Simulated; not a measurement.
## A breaking trace: apex to apex contact, between Ag (111) faces with pyramids

Aim: conductance and force as the electrodes are drawn apart.

The experiment to be reproduced. At 4.2 K the conductance histogram of silver contacts is dominated by one sharp peak at 1 G0 (Thijssen et al., Phys. Rev. Lett. (2006), arXiv:cond-mat/0509376).

Calculated with an electronic-structure code; DFT PBE, plane waves, PAW; relaxation of a junction, electrodes held but for their tips, in the first sound run; inputs show where later runs differ.

### Step 1. Starting point

The cell holds 62 atoms: 62 Ag. Its edges and angles: a = 8.803 Å, b = 8.803 Å, c = 23.870 Å, α = 90.0°, β = 90.0°, γ = 60.0°. Electrodes: Ag (111) 3x3 face with a four-atom pyramid; the apex atoms were set 2.641 Å apart. Regions: lower lead, 31 atoms (31 Ag); upper lead, 31 atoms (31 Ag). The structure is stacked along c, and the current runs across the ab planes.

### Step 2. Relaxation of the scattering region, displacement 0 Å

The electrodes' tips relax, while 54 atoms stay at the lead's spacing, so that the ends still repeat as a lead.

File input.yaml:

```yaml
crystal:
  lattice:
    - [8.8034794258, 0.0, 0.0]
    - [4.4017397129, 7.6240368244, 0.0]
    - [0.0, 0.0, 23.8696358756]
  atoms:
    - { symbol: Ag, position: [0.722222222, 0.722222222, 0.0] }
    - { symbol: Ag, position: [0.722222222, 0.055555556, 0.0] }
    - { symbol: Ag, position: [0.722222222, 0.388888889, 0.0] }
    - { symbol: Ag, position: [0.055555556, 0.722222222, 0.0] }
    - { symbol: Ag, position: [0.055555556, 0.055555556, 0.0] }
    - { symbol: Ag, position: [0.055555556, 0.388888889, 0.0] }
    - { symbol: Ag, position: [0.388888889, 0.722222222, 0.0] }
    - { symbol: Ag, position: [0.388888889, 0.055555556, 0.0] }
    - { symbol: Ag, position: [0.388888889, 0.388888889, 0.0] }
    - { symbol: Ag, position: [0.833333333, 0.833333333, 0.100378725] }
    - { symbol: Ag, position: [0.833333333, 0.166666667, 0.100378725] }
    - { symbol: Ag, position: [0.833333333, 0.5, 0.100378725] }
    - { symbol: Ag, position: [0.166666667, 0.833333333, 0.100378725] }
    - { symbol: Ag, position: [0.166666667, 0.166666667, 0.100378725] }
    - { symbol: Ag, position: [0.166666667, 0.5, 0.100378725] }
    - { symbol: Ag, position: [0.5, 0.833333333, 0.100378725] }
    - { symbol: Ag, position: [0.5, 0.166666667, 0.100378725] }
    - { symbol: Ag, position: [0.5, 0.5, 0.100378725] }
    - { symbol: Ag, position: [0.944444444, 0.944444444, 0.20075745] }
    - { symbol: Ag, position: [0.944444444, 0.277777778, 0.20075745] }
    - { symbol: Ag, position: [0.944444444, 0.611111111, 0.20075745] }
    - { symbol: Ag, position: [0.277777778, 0.944444444, 0.20075745] }
    - { symbol: Ag, position: [0.277777778, 0.277777778, 0.20075745] }
    - { symbol: Ag, position: [0.277777778, 0.611111111, 0.20075745] }
    - { symbol: Ag, position: [0.611111111, 0.944444444, 0.20075745] }
    - { symbol: Ag, position: [0.611111111, 0.277777778, 0.20075745] }
    - { symbol: Ag, position: [0.611111111, 0.611111111, 0.20075745] }
    - { symbol: Ag, position: [0.388888889, 0.388888889, 0.301136175] }
    - { symbol: Ag, position: [0.722222222, 0.388888889, 0.301136175] }
    - { symbol: Ag, position: [0.388888889, 0.722222222, 0.301136175] }
    - { symbol: Ag, position: [0.5, 0.5, 0.39448839] }
    - { symbol: Ag, position: [0.5, 0.5, 0.505132885] }
    - { symbol: Ag, position: [0.611111111, 0.611111111, 0.5984851] }
    - { symbol: Ag, position: [0.277777778, 0.611111111, 0.5984851] }
    - { symbol: Ag, position: [0.611111111, 0.277777778, 0.5984851] }
    - { symbol: Ag, position: [0.388888889, 0.388888889, 0.698863825] }
    - { symbol: Ag, position: [0.388888889, 0.722222222, 0.698863825] }
    - { symbol: Ag, position: [0.388888889, 0.055555556, 0.698863825] }
    - { symbol: Ag, position: [0.722222222, 0.388888889, 0.698863825] }
    - { symbol: Ag, position: [0.722222222, 0.722222222, 0.698863825] }
    - { symbol: Ag, position: [0.722222222, 0.055555556, 0.698863825] }
    - { symbol: Ag, position: [0.055555556, 0.388888889, 0.698863825] }
    - { symbol: Ag, position: [0.055555556, 0.722222222, 0.698863825] }
    - { symbol: Ag, position: [0.055555556, 0.055555556, 0.698863825] }
    - { symbol: Ag, position: [0.5, 0.5, 0.79924255] }
    - { symbol: Ag, position: [0.5, 0.833333333, 0.79924255] }
    - { symbol: Ag, position: [0.5, 0.166666667, 0.79924255] }
    - { symbol: Ag, position: [0.833333333, 0.5, 0.79924255] }
    - { symbol: Ag, position: [0.833333333, 0.833333333, 0.79924255] }
    - { symbol: Ag, position: [0.833333333, 0.166666667, 0.79924255] }
    - { symbol: Ag, position: [0.166666667, 0.5, 0.79924255] }
    - { symbol: Ag, position: [0.166666667, 0.833333333, 0.79924255] }
    - { symbol: Ag, position: [0.166666667, 0.166666667, 0.79924255] }
    - { symbol: Ag, position: [0.611111111, 0.611111111, 0.899621275] }
    - { symbol: Ag, position: [0.611111111, 0.944444444, 0.899621275] }
    - { symbol: Ag, position: [0.611111111, 0.277777778, 0.899621275] }
    - { symbol: Ag, position: [0.944444444, 0.611111111, 0.899621275] }
    - { symbol: Ag, position: [0.944444444, 0.944444444, 0.899621275] }
    - { symbol: Ag, position: [0.944444444, 0.277777778, 0.899621275] }
    - { symbol: Ag, position: [0.277777778, 0.611111111, 0.899621275] }
    - { symbol: Ag, position: [0.277777778, 0.944444444, 0.899621275] }
    - { symbol: Ag, position: [0.277777778, 0.277777778, 0.899621275] }
kpoints:
  mp_grid: { grid: [2, 2, 1] }
scf:
  occupations: { method: fermi_dirac, width: 0.1 }
hamiltonian:
  xc: pbe
relax:
  constraints:
    - { sites: [0, 1, 2, 3, 4, 5, 6, 7, 8, 9, 10, 11, 12, 13, 14, 15, 16, 17, 18, 19, 20, 21, 22, 23, 24, 25, 26, 35, 36, 37, 38, 39, 40, 41, 42, 43, 44, 45, 46, 47, 48, 49, 50, 51, 52, 53, 54, 55, 56, 57, 58, 59, 60, 61] }
  f_tol: 0.05
  max_steps: 45
```

Command:

```
dft run input.yaml --threads 16 --pin off --max-ram 61440MiB --backend cuda --events-out ev --progress --plain --runs-dir out --max-vram 78GiB
```

Numbers of over 12 decimals in the logs are rounded to 6 here.

Log:

```text
Engine: dft, aarch64-unknown-linux-gnu
Pseudopotentials: kind: paw
Pseudopotential: Ag, paw, valence charge 19, recommended cutoff 420 eV (normal), Ag.paw
Functional definition: PBE
  parameter kappa = 0.804
  parameter beta = 0.066725
  exchange = pbe_x(kappa = kappa, mu = beta*pi^2/3)
  correlation = pbe_c(beta = beta)
[...]
Crystal: 62 atoms, lattice volume = 1602.083 Å³
Basis set: ecut = 420 eV, 31417 PW (Γ), exchange–correlation on 120×120×320 points (8 copies of the dense FFT grid, shifted against one another)
Bands: 707, of which v1, the nominal top of the filled ones, is band 589 counted from 1 (588 counted from 0)
Symmetry: 12 space group operations
Space group: P-3m1 (ITA 164), of the structure as read, at distance tolerance 1.2e-4 Å
k-points: 2 of 4
Non-local potential: Ag, projectors of the file, l = 0: 3, l = 1: 2, l = 2: 2, l = 3: 1
PAW form: soft (Blöchl's): semilocal exchange-correlation on the pseudo side does not see the compensation charge
PAW one-centre angular grid: Ag, 590 points (default); XC on 64 Gauss nodes
Initial density: superposition of atomic densities (neutral atoms: chi_scale 0, normalization atom), corrected by the library's trained network
Initial wavefunctions: pseudopotential atomic-orbital guess
[...]
Functional: x = pbe(κ = 0.804, μ = 0.219515), c = pbe(β = 0.066725)
SCF iter   1: F=—  HF=-470603.082134 eV  |F-HF|=—  |Δ(HF+E_count)|=         —  Δρ=2.03e-3  dr2=5.88e-1  ethr=1.77e-3  ⟨swp⟩=5.0  Hψ=4543  notcnv=0  defer=167
preconditioner: auto → LDOS  [metal: Δε(μ)=0.054 eV  Ē_g=9.427 eV  σ=0.100 eV  W_gap=0.13  n_scr=486 (ndim 8)  ℏωp=24.2 eV  f_vac=0.278  D(μ)=26.00/eV (n_scr^D=138)  β→1.0]
SCF iter   2: F=—  HF=-470603.046395 eV  |F-HF|=—  |Δ(HF+E_count)|=   3.57e-2  Δρ=1.41e-3  dr2=5.43e-2  ethr=4.99e-5  ⟨swp⟩=2.0  Hψ=2293  notcnv=0  defer=171
[...]
SCF iter   7: F=-470603.054176 eV  HF=-470603.054177 eV  |F-HF|=7.68e-7  |Δ(HF+E_count)|=   2.61e-6  Δρ=8.89e-6  dr2=1.66e-6  ethr=1.37e-9  ⟨swp⟩=4.0  Hψ=3666  notcnv=0
SCF 1 converged in 7 iterations: F = -470603.054176 eV  dr2 = 1.66e-6
  greatest PAW one-centre occupation: 1.000 electrons in one spin orbital (limit 2), on the Ag atom at site 48 (counted from 0), in its partial waves of l = 0
relax step   1: F+E_penalty+E_count = -470603.05417582 eV  Δ(F+E_penalty+E_count) = +0.000e0 eV  max|allowed force component| = 4.338e-1 eV/Å  Δτ_max = 0.0000 Å  (7 SCF iters, dr2 threshold 6.25e-5 eV, accepted)
[...]
iter 1 solved again at ethr=1.16e-5 eV; its pass at ethr=3.10e-3 eV (dr2=1.37e-1 eV) is discarded
SCF iter   1: F=—  HF=-470603.235796 eV  |F-HF|=—  |Δ(HF+E_count)|=         —  Δρ=2.43e-3  dr2=9.87e-2  ethr=1.16e-5  ⟨swp⟩=2.0  Hψ=5124  notcnv=0  defer=171
preconditioner: auto → LDOS  [metal: Δε(μ)=0.035 eV  Ē_g=9.432 eV  σ=0.100 eV  W_gap=0.09  n_scr=486 (ndim 8)  ℏωp=24.2 eV  f_vac=0.282  D(μ)=25.84/eV (n_scr^D=138)  β→1.0]
SCF iter   2: F=—  HF=-470603.255998 eV  |F-HF|=—  |Δ(HF+E_count)|=   2.02e-2  Δρ=2.74e-3  dr2=1.11e-1  ethr=8.38e-6  ⟨swp⟩=2.5  Hψ=2346  notcnv=0  defer=171
[...]
SCF iter   6: F=-470603.231680 eV  HF=-470603.231684 eV  |F-HF|=3.80e-6  |Δ(HF+E_count)|=   2.46e-6  Δρ=1.71e-5  dr2=6.32e-6  ethr=9.98e-10  ⟨swp⟩=4.0  Hψ=4347  notcnv=0
SCF 2 converged in 6 iterations: F = -470603.231680 eV  dr2 = 6.32e-6
  greatest PAW one-centre occupation: 1.000 electrons in one spin orbital (limit 2), on the Ag atom at site 13 (counted from 0), in its partial waves of l = 0
relax step   2: F+E_penalty+E_count = -470603.23168027 eV  Δ(F+E_penalty+E_count) = -1.775e-1 eV  max|allowed force component| = 1.566e-1 eV/Å  Δτ_max = 0.1614 Å  (6 SCF iters, dr2 threshold 1.18e-5 eV, accepted)
[...]
SCF iter   1: F=—  HF=-470603.237291 eV  |F-HF|=—  |Δ(HF+E_count)|=         —  Δρ=6.46e-4  dr2=6.90e-3  ethr=5.54e-6  ⟨swp⟩=5.5  Hψ=3324  notcnv=0  defer=172
[...]
SCF iter   2: F=—  HF=-470603.233884 eV  |F-HF|=—  |Δ(HF+E_count)|=   3.41e-3  Δρ=7.06e-4  dr2=7.85e-3  ethr=5.85e-7  ⟨swp⟩=2.0  Hψ=2704  notcnv=0  defer=172
SCF iter   3: F=—  HF=-470603.251405 eV  |F-HF|=—  |Δ(HF+E_count)|=   1.75e-2  Δρ=1.37e-4  dr2=3.39e-4  ethr=5.85e-7  ⟨swp⟩=2.0  Hψ=2318  notcnv=0  defer=172
[...]
SCF 3 converged in 7 iterations: F = -470603.252240 eV  dr2 = 2.78e-8
relax step   3: F+E_penalty+E_count = -470603.25223974 eV  Δ(F+E_penalty+E_count) = -2.056e-2 eV  max|allowed force component| = 2.009e-2 eV/Å  Δτ_max = 0.0417 Å  (7 SCF iters, accepted)
SCF converged after 7 iterations
[...]
--- Relaxed structure (3 steps of the walk, 3 accepted, 0 SCFs on fresh bases) ---
  F+E_penalty+E_count = -470603.25223974 eV   max|allowed force component| = 2.009e-2 eV/Å
  atoms:
    - { symbol: Ag, position: [0.722222, 0.722222222, 0.0] }
    - { symbol: Ag, position: [0.722222222, 0.055556, 0.0] }
    - { symbol: Ag, position: [0.722222222, 0.388888889, 0.0] }
    - { symbol: Ag, position: [0.055556, 0.722222222, 0.0] }
    - { symbol: Ag, position: [0.055556, 0.055556, 0.0] }
    - { symbol: Ag, position: [0.055556, 0.388889, 0.0] }
    - { symbol: Ag, position: [0.388888889, 0.722222222, 0.0] }
    - { symbol: Ag, position: [0.388889, 0.055556, 0.0] }
    - { symbol: Ag, position: [0.388889, 0.388888889, 0.0] }
    - { symbol: Ag, position: [0.833333, 0.833333, 0.100378725] }
    - { symbol: Ag, position: [0.833333333, 0.166667, 0.100378725] }
    - { symbol: Ag, position: [0.833333, 0.500000, 0.100378725] }
    - { symbol: Ag, position: [0.166666667, 0.833333, 0.100378725] }
    - { symbol: Ag, position: [0.166667, 0.166667, 0.100378725] }
    - { symbol: Ag, position: [0.166667, 0.500000, 0.100378725] }
    - { symbol: Ag, position: [0.5, 0.833333, 0.100378725] }
    - { symbol: Ag, position: [0.500000, 0.166667, 0.100378725] }
    - { symbol: Ag, position: [0.5, 0.500000, 0.100378725] }
    - { symbol: Ag, position: [0.944444, 0.944444, 0.20075745] }
    - { symbol: Ag, position: [0.944444, 0.277777778, 0.20075745] }
    - { symbol: Ag, position: [0.944444, 0.611111, 0.20075745] }
    - { symbol: Ag, position: [0.277777778, 0.944444444, 0.20075745] }
    - { symbol: Ag, position: [0.277778, 0.277777778, 0.20075745] }
    - { symbol: Ag, position: [0.277778, 0.611111111, 0.20075745] }
    - { symbol: Ag, position: [0.611111, 0.944444, 0.20075745] }
    - { symbol: Ag, position: [0.611111111, 0.277777778, 0.20075745] }
    - { symbol: Ag, position: [0.611111, 0.611111111, 0.20075745] }
    - { symbol: Ag, position: [0.391072, 0.391072, 0.296311] }
    - { symbol: Ag, position: [0.717856, 0.391072, 0.296311] }
    - { symbol: Ag, position: [0.391072, 0.717856, 0.296311] }
    - { symbol: Ag, position: [0.5, 0.500000, 0.392241] }
    - { symbol: Ag, position: [0.5, 0.500000, 0.507380] }
    - { symbol: Ag, position: [0.608928, 0.608928, 0.603311] }
    - { symbol: Ag, position: [0.282144, 0.608928, 0.603311] }
    - { symbol: Ag, position: [0.608928, 0.282144, 0.603311] }
    - { symbol: Ag, position: [0.388889, 0.388888889, 0.698864] }
    - { symbol: Ag, position: [0.388888889, 0.722222222, 0.698864] }
    - { symbol: Ag, position: [0.388889, 0.055556, 0.698864] }
    - { symbol: Ag, position: [0.722222222, 0.388888889, 0.698864] }
    - { symbol: Ag, position: [0.722222, 0.722222222, 0.698864] }
[...]
- { symbol: Ag, position: [0.166667, 0.500000, 0.799243] }
    - { symbol: Ag, position: [0.166666667, 0.833333, 0.799243] }
    - { symbol: Ag, position: [0.166667, 0.166667, 0.799243] }
    - { symbol: Ag, position: [0.611111, 0.611111111, 0.899621] }
    - { symbol: Ag, position: [0.611111, 0.944444, 0.899621] }
    - { symbol: Ag, position: [0.611111111, 0.277777778, 0.899621] }
    - { symbol: Ag, position: [0.944444, 0.611111, 0.899621] }
    - { symbol: Ag, position: [0.944444, 0.944444, 0.899621] }
    - { symbol: Ag, position: [0.944444, 0.277777778, 0.899621] }
    - { symbol: Ag, position: [0.277778, 0.611111111, 0.899621] }
    - { symbol: Ag, position: [0.277777778, 0.944444444, 0.899621] }
    - { symbol: Ag, position: [0.277778, 0.277777778, 0.899621] }
```

Elapsed: 3.2 s, on 1 × NVIDIA GB200 with 16 threads of Arm Neoverse V2, shared host; peak memory 1.5 GiB; 7.2 s of CPU time.

Relaxation path:

| step | energy less that of the first step (eV) | largest force component (eV/Å) |
| --- | --- | --- |
| 1 | 0.0000 | 0.4338 |
| 2 | -0.1775 | 0.1566 |
| 3 | -0.1981 | 0.0201 |

The run keeps the 12 symmetry operations that it works with, so distortions that break them were not tested.

The atoms that moved most (Å):

| atom | dx | dy | dz | length |
| --- | --- | --- | --- | --- |
| Ag33 | -0.029 | -0.017 | 0.115 | 0.120 |
| Ag34 | 0.029 | -0.017 | 0.115 | 0.120 |
| Ag35 | 0.000 | 0.033 | 0.115 | 0.120 |
| Ag28 | 0.029 | 0.017 | -0.115 | 0.120 |
| Ag30 | 0.000 | -0.033 | -0.115 | 0.120 |
| Ag29 | -0.029 | 0.017 | -0.115 | 0.120 |
| Ag32 | 0.000 | 0.000 | 0.054 | 0.054 |
| Ag31 | 0.000 | 0.000 | -0.054 | 0.054 |

Numbers from this step:

- energy at zero smearing: -470602.8360 eV

The largest force component on a free atom ends at 0.020 eV/Å, under the limit of 0.05. The apex atoms end 2.75 Å apart.

[end of part 1 of 7]

[Logs are printed without paths, hosts, clocks, repeated set-up lines and the standing remarks that a program may print on its own settings, such as how far it seeks lower states.]

[Hosts, paths, dates, database ids (printed as entryN), source tags and the programs' standing remarks are cut or masked in the printed files.]
